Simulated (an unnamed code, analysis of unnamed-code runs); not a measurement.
**Local vibrational mode of the Li vacancy with H in LiTaO3 (PBE)**

How near does this set-up come to the measured local vibrational mode? Subject: Li vacancy with H in LiTaO3. Set-up: PBE, 80-site cell, PBE lattice, 420 eV, k: the single point 1/4 1/4 1/4, anharmonic cut along the mode. The model is a cell of 80 host atoms with 1 Li taken out and 1 H put in. The frequencies come from force constants among the defect atom and its neighbours, with the masses of the isotopes named.

Measured beforehand: O-H stretch, 1H: 3475 cm⁻¹, by FT-IR absorption (“Optical Properties of Mg, Fe, Co-Doped Near-Stoichiometric LiTaO3 Single Crystals”, 2012, pmc:5448910). The runs below try to reproduce this.

Main program and level: unnamed code; plane-wave PAW DFT, PBE; relaxation of all atoms of a defect supercell.

### 1. Starting point

The cell holds 80 atoms: 15 Li, 16 Ta, 48 O and 1 H. Cell: a = 11.049 Å, b = 11.049 Å, c = 11.049 Å, α = 56.1°, β = 56.1°, γ = 56.1°. It derives from LiTaO3 (space group R3c). Nearest the centre at fractional (0.610, 0.610, 0.610): H80 at 1.06 Å, O65 at 2.06 Å, O56 at 2.06 Å, O37 at 2.06 Å, O68 at 2.32 Å, O39 at 2.32 Å, O60 at 2.32 Å, Ta3 at 3.06 Å.

The host's primitive cell comes from a first run (plane-wave PAW DFT, PBE; relaxation of the host's cell and atoms): vectors of 5.525, 5.525 and 5.525 Å. That is 10.83 Å³ an atom, 2.5 % over the diffraction cell's volume. The supercell is built on it.

### 2. Relaxation, charge 0

Every later number rests on the structure around the defect, so the atoms are relaxed at the host's lattice first.

relax/input.yaml

```yaml
relax:
  f_tol: 0.01
  max_steps: 80
  random_displacement: { amplitude: 0.02, seed: 925 }
crystal:
  lattice:
    - [5.19154988, 2.99734268, 9.28150886]
    - [-5.19154988, 2.99734268, 9.28150886]
    - [0.0, -5.99468547, 9.28150882]
  atoms:
    - { symbol: Li, position: [0.358739673, 0.358739673, 0.358739673] }
    - { symbol: Li, position: [0.108739673, 0.108739673, 0.108739673] }
    - { symbol: Ta, position: [0.499806677, 0.499806677, 0.499806677] }
    - { symbol: Ta, position: [0.249806677, 0.249806677, 0.249806677] }
    - { symbol: O, position: [0.136613303, 0.318760619, 0.440529728] }
    - { symbol: O, position: [0.318760619, 0.440529728, 0.136613303] }
    - { symbol: O, position: [0.440529728, 0.136613303, 0.318760619] }
    - { symbol: O, position: [0.190529728, 0.068760619, 0.386613303] }
    - { symbol: O, position: [0.386613303, 0.190529728, 0.068760619] }
    - { symbol: O, position: [0.068760619, 0.386613303, 0.190529728] }
    - { symbol: Li, position: [0.358739673, 0.358739673, 0.858739673] }
    - { symbol: Li, position: [0.108739673, 0.108739673, 0.608739673] }
    - { symbol: Ta, position: [0.499806677, 0.499806677, 0.999806677] }
    - { symbol: Ta, position: [0.249806677, 0.249806677, 0.749806677] }
    - { symbol: O, position: [0.136613303, 0.318760619, 0.940529728] }
    - { symbol: O, position: [0.318760619, 0.440529728, 0.636613303] }
    - { symbol: O, position: [0.440529728, 0.136613303, 0.818760619] }
    - { symbol: O, position: [0.190529728, 0.068760619, 0.886613303] }
    - { symbol: O, position: [0.386613303, 0.190529728, 0.568760619] }
    - { symbol: O, position: [0.068760619, 0.386613303, 0.690529728] }
    - { symbol: Li, position: [0.358739673, 0.858739673, 0.358739673] }
    - { symbol: Li, position: [0.108739673, 0.608739673, 0.108739673] }
    - { symbol: Ta, position: [0.499806677, 0.999806677, 0.499806677] }
    - { symbol: Ta, position: [0.249806677, 0.749806677, 0.249806677] }
    - { symbol: O, position: [0.136613303, 0.818760619, 0.440529728] }
    - { symbol: O, position: [0.318760619, 0.940529728, 0.136613303] }
    - { symbol: O, position: [0.440529728, 0.636613303, 0.318760619] }
    - { symbol: O, position: [0.190529728, 0.568760619, 0.386613303] }
    - { symbol: O, position: [0.386613303, 0.690529728, 0.068760619] }
    - { symbol: O, position: [0.068760619, 0.886613303, 0.190529728] }
    - { symbol: Li, position: [0.358739673, 0.858739673, 0.858739673] }
    - { symbol: Li, position: [0.108739673, 0.608739673, 0.608739673] }
    - { symbol: Ta, position: [0.499806677, 0.999806677, 0.999806677] }
    - { symbol: Ta, position: [0.249806677, 0.749806677, 0.749806677] }
    - { symbol: O, position: [0.136613303, 0.818760619, 0.940529728] }
    - { symbol: O, position: [0.318760619, 0.940529728, 0.636613303] }
    - { symbol: O, position: [0.440529728, 0.636613303, 0.818760619] }
    - { symbol: O, position: [0.190529728, 0.568760619, 0.886613303] }
    - { symbol: O, position: [0.386613303, 0.690529728, 0.568760619] }
    - { symbol: O, position: [0.068760619, 0.886613303, 0.690529728] }
    - { symbol: Li, position: [0.858739673, 0.358739673, 0.358739673] }
    - { symbol: Li, position: [0.608739673, 0.108739673, 0.108739673] }
    - { symbol: Ta, position: [0.999806677, 0.499806677, 0.499806677] }
    - { symbol: Ta, position: [0.749806677, 0.249806677, 0.249806677] }
    - { symbol: O, position: [0.636613303, 0.318760619, 0.440529728] }
    - { symbol: O, position: [0.818760619, 0.440529728, 0.136613303] }
    - { symbol: O, position: [0.940529728, 0.136613303, 0.318760619] }
    - { symbol: O, position: [0.690529728, 0.068760619, 0.386613303] }
    - { symbol: O, position: [0.886613303, 0.190529728, 0.068760619] }
    - { symbol: O, position: [0.568760619, 0.386613303, 0.190529728] }
    - { symbol: Li, position: [0.858739673, 0.358739673, 0.858739673] }
    - { symbol: Li, position: [0.608739673, 0.108739673, 0.608739673] }
    - { symbol: Ta, position: [0.999806677, 0.499806677, 0.999806677] }
    - { symbol: Ta, position: [0.749806677, 0.249806677, 0.749806677] }
    - { symbol: O, position: [0.636613303, 0.318760619, 0.940529728] }
    - { symbol: O, position: [0.818760619, 0.440529728, 0.636613303] }
    - { symbol: O, position: [0.940529728, 0.136613303, 0.818760619] }
    - { symbol: O, position: [0.690529728, 0.068760619, 0.886613303] }
    - { symbol: O, position: [0.886613303, 0.190529728, 0.568760619] }
    - { symbol: O, position: [0.568760619, 0.386613303, 0.690529728] }
    - { symbol: Li, position: [0.858739673, 0.858739673, 0.358739673] }
    - { symbol: Li, position: [0.608739673, 0.608739673, 0.108739673] }
    - { symbol: Ta, position: [0.999806677, 0.999806677, 0.499806677] }
    - { symbol: Ta, position: [0.749806677, 0.749806677, 0.249806677] }
    - { symbol: O, position: [0.636613303, 0.818760619, 0.440529728] }
    - { symbol: O, position: [0.818760619, 0.940529728, 0.136613303] }
    - { symbol: O, position: [0.940529728, 0.636613303, 0.318760619] }
    - { symbol: O, position: [0.690529728, 0.568760619, 0.386613303] }
    - { symbol: O, position: [0.886613303, 0.690529728, 0.068760619] }
    - { symbol: O, position: [0.568760619, 0.886613303, 0.190529728] }
    - { symbol: Li, position: [0.858739673, 0.858739673, 0.858739673] }
    - { symbol: Ta, position: [0.999806677, 0.999806677, 0.999806677] }
    - { symbol: Ta, position: [0.749806677, 0.749806677, 0.749806677] }
    - { symbol: O, position: [0.636613303, 0.818760619, 0.940529728] }
    - { symbol: O, position: [0.818760619, 0.940529728, 0.636613303] }
    - { symbol: O, position: [0.940529728, 0.636613303, 0.818760619] }
    - { symbol: O, position: [0.690529728, 0.568760619, 0.886613303] }
    - { symbol: O, position: [0.886613303, 0.690529728, 0.568760619] }
    - { symbol: O, position: [0.568760619, 0.886613303, 0.690529728] }
    - { symbol: H, position: [0.522444, 0.6236, 0.717003] }
basis:
  ecutwfc: 420
  xc_grid: 2
hamiltonian:
  xc: pbe
kpoints:
  mp_grid: { grid: [1, 1, 1], shift: [0.25, 0.25, 0.25] }
scf:
  occupations: { method: fermi_dirac, width: 0.01 }
  max_iter: 120
output:
  forces: true
checkpoint:
  write: "../relax.run"
  compress: false
  write_wavefunctions: true
  write_every: 100000
```

The run is started by

```
> dft run input.yaml --threads 4 --pin off --max-ram 7536MiB --backend cpu --events-out ev --progress --plain --runs-dir out
```

Numbers of over 12 decimals in the logs are rounded to 6 here.

Output:

```text
[... repeated set-up lines and file paths are left out, and long positions are rounded to six places ...]
Engine: dft, aarch64-unknown-linux-gnu
Pseudopotentials: kind: paw
Pseudopotential: Li, paw, valence charge 3, recommended cutoff 420 eV (normal), Li.paw
Pseudopotential: Ta, paw, valence charge 13, recommended cutoff 420 eV (normal), Ta.paw
Pseudopotential: O, paw, valence charge 6, recommended cutoff 420 eV (normal), O.paw
Pseudopotential: H, paw, valence charge 1, recommended cutoff 420 eV (normal), H.paw
Functional definition: PBE
  parameter kappa = 0.804
  parameter beta = 0.066725
  exchange = pbe_x(kappa = kappa, mu = beta*pi^2/3)
  correlation = pbe_c(beta = beta)
Crystal: 80 atoms, lattice volume = 866.569 Å³
Basis set: ecut = 420 eV, 16993 PW (Γ), exchange–correlation on 150×150×150 points (8 copies of the dense FFT grid, shifted against one another)
Bands: 351, of which v1, the nominal top of the filled ones, is band 271 counted from 1 (270 counted from 0)
Symmetry: 1 space group operations
k-points: 1
Non-local potential: Li, projectors of the file, l = 0: 3, l = 1: 2, l = 2: 1
Non-local potential: Ta, projectors of the file, l = 0: 3, l = 1: 2, l = 2: 2, l = 3: 1
Non-local potential: O, projectors of the file, l = 0: 2, l = 1: 2, l = 2: 1
Non-local potential: H, projectors of the file, l = 0: 2, l = 1: 1
PAW form: soft (Blöchl's): semilocal exchange-correlation on the pseudo side does not see the compensation charge
PAW one-centre angular grid: Li, 110 points (default); XC on 64 Gauss nodes
PAW one-centre angular grid: Ta, 590 points (default); XC on 64 Gauss nodes
PAW one-centre angular grid: O, 110 points (default); XC on 64 Gauss nodes
PAW one-centre angular grid: H, 110 points (default); XC on 64 Gauss nodes
Initial density: superposition of atomic densities (neutral atoms: chi_scale 0, normalization atom), corrected by the library's trained network
Initial wavefunctions: pseudopotential atomic-orbital guess
Functional: x = pbe(κ = 0.804, μ = 0.219515), c = pbe(β = 0.066725)
SCF iter   1: F=—  HF=-189333.827744 eV  |F-HF|=—  |Δ(HF+E_count)|=         —  Δρ=1.82e-3  dr2=1.96e-2  ethr=1.77e-3  ⟨swp⟩=6.0  Hψ=1318  notcnv=0  defer=62
preconditioner: auto → Resta (q_TF=auto, 2.523 Å⁻¹)  ε∞=5.0  [insulator: Δε(μ)=3.536 eV  Ē_g=12.348 eV  σ=0.010 eV  W_gap=1.00  n_scr=234 (ndim 8)  ℏωp=24.7 eV  f_vac=0.022  D(μ)=0.00/eV (n_scr^D=0)  ε∞_Penn≈5.0]
SCF iter   2: F=—  HF=-189333.832201 eV  |F-HF|=—  |Δ(HF+E_count)|=   4.46e-3  Δρ=9.62e-4  dr2=4.41e-3  ethr=3.62e-6  ⟨swp⟩=3.0  Hψ=682  notcnv=0  defer=75
SCF iter   3: F=—  HF=-189333.837172 eV  |F-HF|=—  |Δ(HF+E_count)|=   4.97e-3  Δρ=4.31e-4  dr2=1.47e-3  ethr=8.13e-7  ⟨swp⟩=2.0  Hψ=473  notcnv=0  defer=75
SCF iter   4: F=—  HF=-189333.837686 eV  |F-HF|=—  |Δ(HF+E_count)|=   5.14e-4  Δρ=1.10e-4  dr2=1.10e-4  ethr=2.71e-7  ⟨swp⟩=2.0  Hψ=468  notcnv=0  defer=75
SCF iter   5: F=—  HF=-189333.837735 eV  |F-HF|=—  |Δ(HF+E_count)|=   4.89e-5  Δρ=5.72e-5  dr2=2.69e-5  ethr=2.03e-8  ⟨swp⟩=3.0  Hψ=469  notcnv=0  defer=75
SCF iter   6: F=—  HF=-189333.837740 eV  |F-HF|=—  |Δ(HF+E_count)|=   4.39e-6  Δρ=2.17e-5  dr2=3.70e-6  ethr=4.97e-9  ⟨swp⟩=3.0  Hψ=470  notcnv=0  defer=75
SCF iter   7: F=-189333.837742 eV  HF=-189333.837742 eV  |F-HF|=2.76e-7  |Δ(HF+E_count)|=   2.51e-6  Δρ=1.13e-5  dr2=1.05e-6  ethr=4.61e-10  ⟨swp⟩=4.0  Hψ=1041  notcnv=0
SCF 1 converged in 7 iterations: F = -189333.837742 eV  dr2 = 1.05e-6
  greatest PAW one-centre occupation: 1.000 electrons in one spin orbital (limit 2), on the Li atom at site 30 (counted from 0), in its partial waves of l = 0
relax step   1: F+E_penalty+E_count = -189333.83774200 eV  Δ(F+E_penalty+E_count) = +0.000e0 eV  max|allowed force component| = 2.763e0 eV/Å  Δτ_max = 0.0000 Å  (7 SCF iters, dr2 threshold 2.50e-6 eV, accepted)
[... the SCF cycles and remarks between the steps are left out from here to the last step ...]
relax step   2: F+E_penalty+E_count = -189334.72407567 eV  Δ(F+E_penalty+E_count) = -8.863e-1 eV  max|allowed force component| = 1.303e0 eV/Å  Δτ_max = 0.1941 Å  (7 SCF iters, dr2 threshold 1.00e-4 eV, accepted)
relax step   3: F+E_penalty+E_count = -189334.82751503 eV  Δ(F+E_penalty+E_count) = -1.034e-1 eV  max|allowed force component| = 7.215e-1 eV/Å  Δτ_max = 0.0900 Å  (5 SCF iters, dr2 threshold 1.00e-4 eV, accepted)
relax step   4: F+E_penalty+E_count = -189334.88464423 eV  Δ(F+E_penalty+E_count) = -5.713e-2 eV  max|allowed force component| = 2.475e-1 eV/Å  Δτ_max = 0.2000 Å  (6 SCF iters, dr2 threshold 1.00e-4 eV, accepted)
relax step   5: F+E_penalty+E_count = -189334.90709607 eV  Δ(F+E_penalty+E_count) = -2.245e-2 eV  max|allowed force component| = 2.913e-1 eV/Å  Δτ_max = 0.1496 Å  (6 SCF iters, dr2 threshold 7.21e-6 eV, accepted)
relax step   6: F+E_penalty+E_count = -189334.91358409 eV  Δ(F+E_penalty+E_count) = -6.488e-3 eV  max|allowed force component| = 1.562e-1 eV/Å  Δτ_max = 0.0457 Å  (5 SCF iters, dr2 threshold 9.99e-6 eV, accepted)
relax step   7: F+E_penalty+E_count = -189334.89190202 eV  Δ(F+E_penalty+E_count) = +2.168e-2 eV  max|allowed force component| = 2.449e-1 eV/Å  Δτ_max = 0.0370 Å  (7 SCF iters, dr2 threshold 7.01e-6 eV, rejected (line search))
relax step   8: F+E_penalty+E_count = -189334.91720530 eV  Δ(F+E_penalty+E_count) = -3.621e-3 eV  max|allowed force component| = 3.737e-2 eV/Å  Δτ_max = 0.0185 Å  (8 SCF iters, accepted)
relax step   9: F+E_penalty+E_count = -189334.91741799 eV  Δ(F+E_penalty+E_count) = -2.127e-4 eV  max|allowed force component| = 1.825e-2 eV/Å  Δτ_max = 0.0140 Å  (7 SCF iters, accepted)
relax step  10: F+E_penalty+E_count = -189334.91765883 eV  Δ(F+E_penalty+E_count) = -2.408e-4 eV  max|allowed force component| = 1.023e-2 eV/Å  Δτ_max = 0.0078 Å  (7 SCF iters, accepted)
SCF iter   1: F=—  HF=-189334.917516 eV  |F-HF|=—  |Δ(HF+E_count)|=         —  Δρ=8.25e-5  dr2=3.97e-5  ethr=8.14e-8  ⟨swp⟩=4.0  Hψ=763  notcnv=0  defer=75
SCF iter   2: F=—  HF=-189334.917694 eV  |F-HF|=—  |Δ(HF+E_count)|=   1.78e-4  Δρ=4.40e-5  dr2=1.01e-5  ethr=7.33e-9  ⟨swp⟩=2.0  Hψ=405  notcnv=0  defer=75
SCF iter   3: F=—  HF=-189334.917695 eV  |F-HF|=—  |Δ(HF+E_count)|=   1.09e-7  Δρ=2.17e-5  dr2=3.82e-6  ethr=1.87e-9  ⟨swp⟩=2.0  Hψ=468  notcnv=0  defer=75
SCF iter   4: F=—  HF=-189334.917694 eV  |F-HF|=—  |Δ(HF+E_count)|=   5.34e-7  Δρ=4.47e-6  dr2=1.88e-7  ethr=7.04e-10  ⟨swp⟩=2.0  Hψ=440  notcnv=0  defer=75
SCF iter   5: F=-189334.917694 eV  HF=-189334.917694 eV  |F-HF|=1.09e-8  |Δ(HF+E_count)|=   3.98e-8  Δρ=1.88e-6  dr2=3.03e-8  ethr=1.85e-11  ⟨swp⟩=4.0  Hψ=939  notcnv=0
SCF 11 converged in 5 iterations: F = -189334.917694 eV  dr2 = 3.03e-8
relax step  11: F+E_penalty+E_count = -189334.91769404 eV  Δ(F+E_penalty+E_count) = -3.521e-5 eV  max|allowed force component| = 3.554e-3 eV/Å  Δτ_max = 0.0024 Å  (5 SCF iters, accepted)
NSCF: frozen V_eff on 1 k-points
the band table was solved once a step of the walk had ended and its energy, with any forces and stress, was formed, with the checks that follow a solve (1431 applications of the Hamiltonian). They found nothing against the state; [...]
SCF converged after 5 iterations
Free energy (F): -189334.917694 eV
Harris-Foulkes:  -189334.917694 eV  (|F-HF|=1.09e-8)
Internal energy: -189334.917694 eV  (E = F + TS)
E sigma→0 (E₀):  -189334.917694 eV
Fermi energy:    9.278750 eV
--- Per-component energies (eV) ---
  E_band       = -4861.903639
  E_kinetic    = 14567.253697
  E_local      = -32570.660017  (includes V_loc(G=0)·N_el)
  E_nonlocal   = 2032.736137
  E_hartree    = 11411.978866
  E_xc         = -7202.949195
  E_vxc        = -7995.788670  (∫ρ·V_xc dr)
  E_paw        = -142255.575140  (= ΣΔE_a)
  E_vpaw       = -3719.524683  (= ΣTr[D̂ρ^β])
  E_aug_tail   = 0.119752  (compensation charges beyond the density's cutoff)
  E_ewald      = -35317.821793
  E_smearing   = -0.000000  (= −TS)
  E_closure    = 0.000000  (closes the sum)
  Σ components = -189334.917694   (vs F -189334.917694, Δ=0.00e0)
--- Forces (eV/Å), atoms counted from 1 ---
  atom   1  Li     0.00062892    -0.00069461     0.00049921
  atom   2  Li    -0.00025624    -0.00018686     0.00002503
  [... 10 atoms left out ...]
  atom  13  Ta     0.00355395     0.00225335    -0.00151826
  [... 20 atoms left out ...]
  atom  34  Ta     0.00242144     0.00069877     0.00046544
  [... 1 atom left out ...]
  atom  36  O     -0.00069218     0.00088249     0.00022101
  atom  37  O      0.00163486     0.00117656     0.00060927
  [... 1 atom left out ...]
  atom  39  O     -0.00013986     0.00000518     0.00003360
  [... 16 atoms left out ...]
  atom  56  O     -0.00033946     0.00146523     0.00032360
  [... 3 atoms left out ...]
  atom  60  O      0.00023937     0.00085273     0.00048985
  [... 4 atoms left out ...]
  atom  65  O      0.00077481    -0.00018777     0.00025728
  [... 2 atoms left out ...]
  atom  68  O     -0.00006064     0.00035652    -0.00025013
  [... 11 atoms left out ...]
  atom  80  H     -0.00111698    -0.00220816    -0.00034923
  max |Σ_I F_I| component: 4.30e-5 eV/Å
--- Band table (eV) ---
  k-point 0: bands = ["-59.8375", "-59.7881", "-59.7630", "-59.7190", [... 343 left out ...] "17.4816", "17.4990", "17.5468", "17.5835"]
--- Relaxed structure (11 steps of the walk, 10 accepted, 0 SCFs on fresh bases) ---
  F+E_penalty+E_count = -189334.91769404 eV   max|allowed force component| = 3.554e-3 eV/Å
  atoms:
    - { symbol: Li, position: [0.351828, 0.355260, 0.370058] }
    - { symbol: Li, position: [0.113340, 0.106628, 0.104227] }
    [... 10 atoms left out ...]
    - { symbol: Ta, position: [0.503136, 0.488208, 1.017309] }
    [... 20 atoms left out ...]
    - { symbol: Ta, position: [0.244779, 0.753721, 0.744980] }
    [... 1 atom left out ...]
    - { symbol: O, position: [0.318279, 0.940247, 0.634093] }
    - { symbol: O, position: [0.449562, 0.636602, 0.811586] }
    [... 1 atom left out ...]
    - { symbol: O, position: [0.379398, 0.693116, 0.567502] }
    [... 16 atoms left out ...]
    - { symbol: O, position: [0.824283, 0.432457, 0.641663] }
    [... 3 atoms left out ...]
    - { symbol: O, position: [0.565240, 0.382525, 0.692694] }
    [... 4 atoms left out ...]
    - { symbol: O, position: [0.639036, 0.826618, 0.432298] }
    [... 2 atoms left out ...]
    - { symbol: O, position: [0.691417, 0.565768, 0.381855] }
    [... 11 atoms left out ...]
    - { symbol: H, position: [0.544080, 0.627627, 0.718586] }
```

Elapsed: 3 min, on 4 threads of Arm Neoverse V1, shared host; peak memory 2 GiB.

Step by step:

| step | energy less that of the first step (eV) | largest force component (eV/Å) |
| --- | --- | --- |
| 1 | 0.0000 | 2.7634 |
| 2 | -0.8863 | 1.3034 |
| 3 | -0.9898 | 0.7215 |
| 4 | -1.0469 | 0.2475 |
| 5 | -1.0694 | 0.2913 |
| 6 | -1.0758 | 0.1562 |
| 7 | -1.0542 | 0.2449 |
| 8 | -1.0795 | 0.0374 |
| 9 | -1.0797 | 0.0183 |
| 10 | -1.0799 | 0.0102 |
| 11 | -1.0800 | 0.0036 |

Relaxation step 7 was tried and not accepted.

The atoms that moved most (Å, from the sites as typed, ahead of the random displacement):

| atom | dx | dy | dz | length |
| --- | --- | --- | --- | --- |
| H80 | 0.093 | 0.068 | 0.253 | 0.278 |
| Ta13 | 0.079 | -0.129 | 0.085 | 0.174 |
| Li62 | -0.013 | 0.002 | 0.118 | 0.118 |
| Li1 | -0.016 | -0.099 | 0.008 | 0.100 |
| O37 | 0.048 | 0.070 | 0.017 | 0.087 |
| O65 | -0.027 | 0.080 | 0.019 | 0.087 |
| O56 | 0.072 | -0.038 | 0.023 | 0.085 |
| Ta34 | -0.045 | 0.026 | -0.055 | 0.076 |

Neighbours of the ideal centre at the end:

| atom | distance (Å) |
| --- | --- |
| H80 | 1.071 |
| O37 | 1.986 |
| O56 | 2.136 |
| O65 | 2.146 |
| O60 | 2.382 |
| O68 | 2.391 |
| O39 | 2.400 |
| Ta64 | 3.039 |
| Ta3 | 3.046 |
| Ta54 | 3.050 |

Neighbours of the added atoms: H80: O37 0.98, O56 2.57, Ta13 2.63 Å.

Numbers from this step:

```
free energy : -189334.9177 eV
```

The relaxation ends 13 meV an atom lower than the displaced start, with a largest force component of 0.0036 eV/Å.

[end of part 1 of 2]

[Logs are printed without paths, hosts, clocks, repeated set-up lines and the standing remarks that a program may print on its own settings, such as how far it seeks lower states.]

[Hosts, paths, dates, database ids (printed as entryN), source tags and the programs' standing remarks are cut or masked in the printed files.]

[For some hosts the program warned that the k-mesh of the response run may be too coarse for force constants and the static dielectric constant; such warnings are not shown here.]
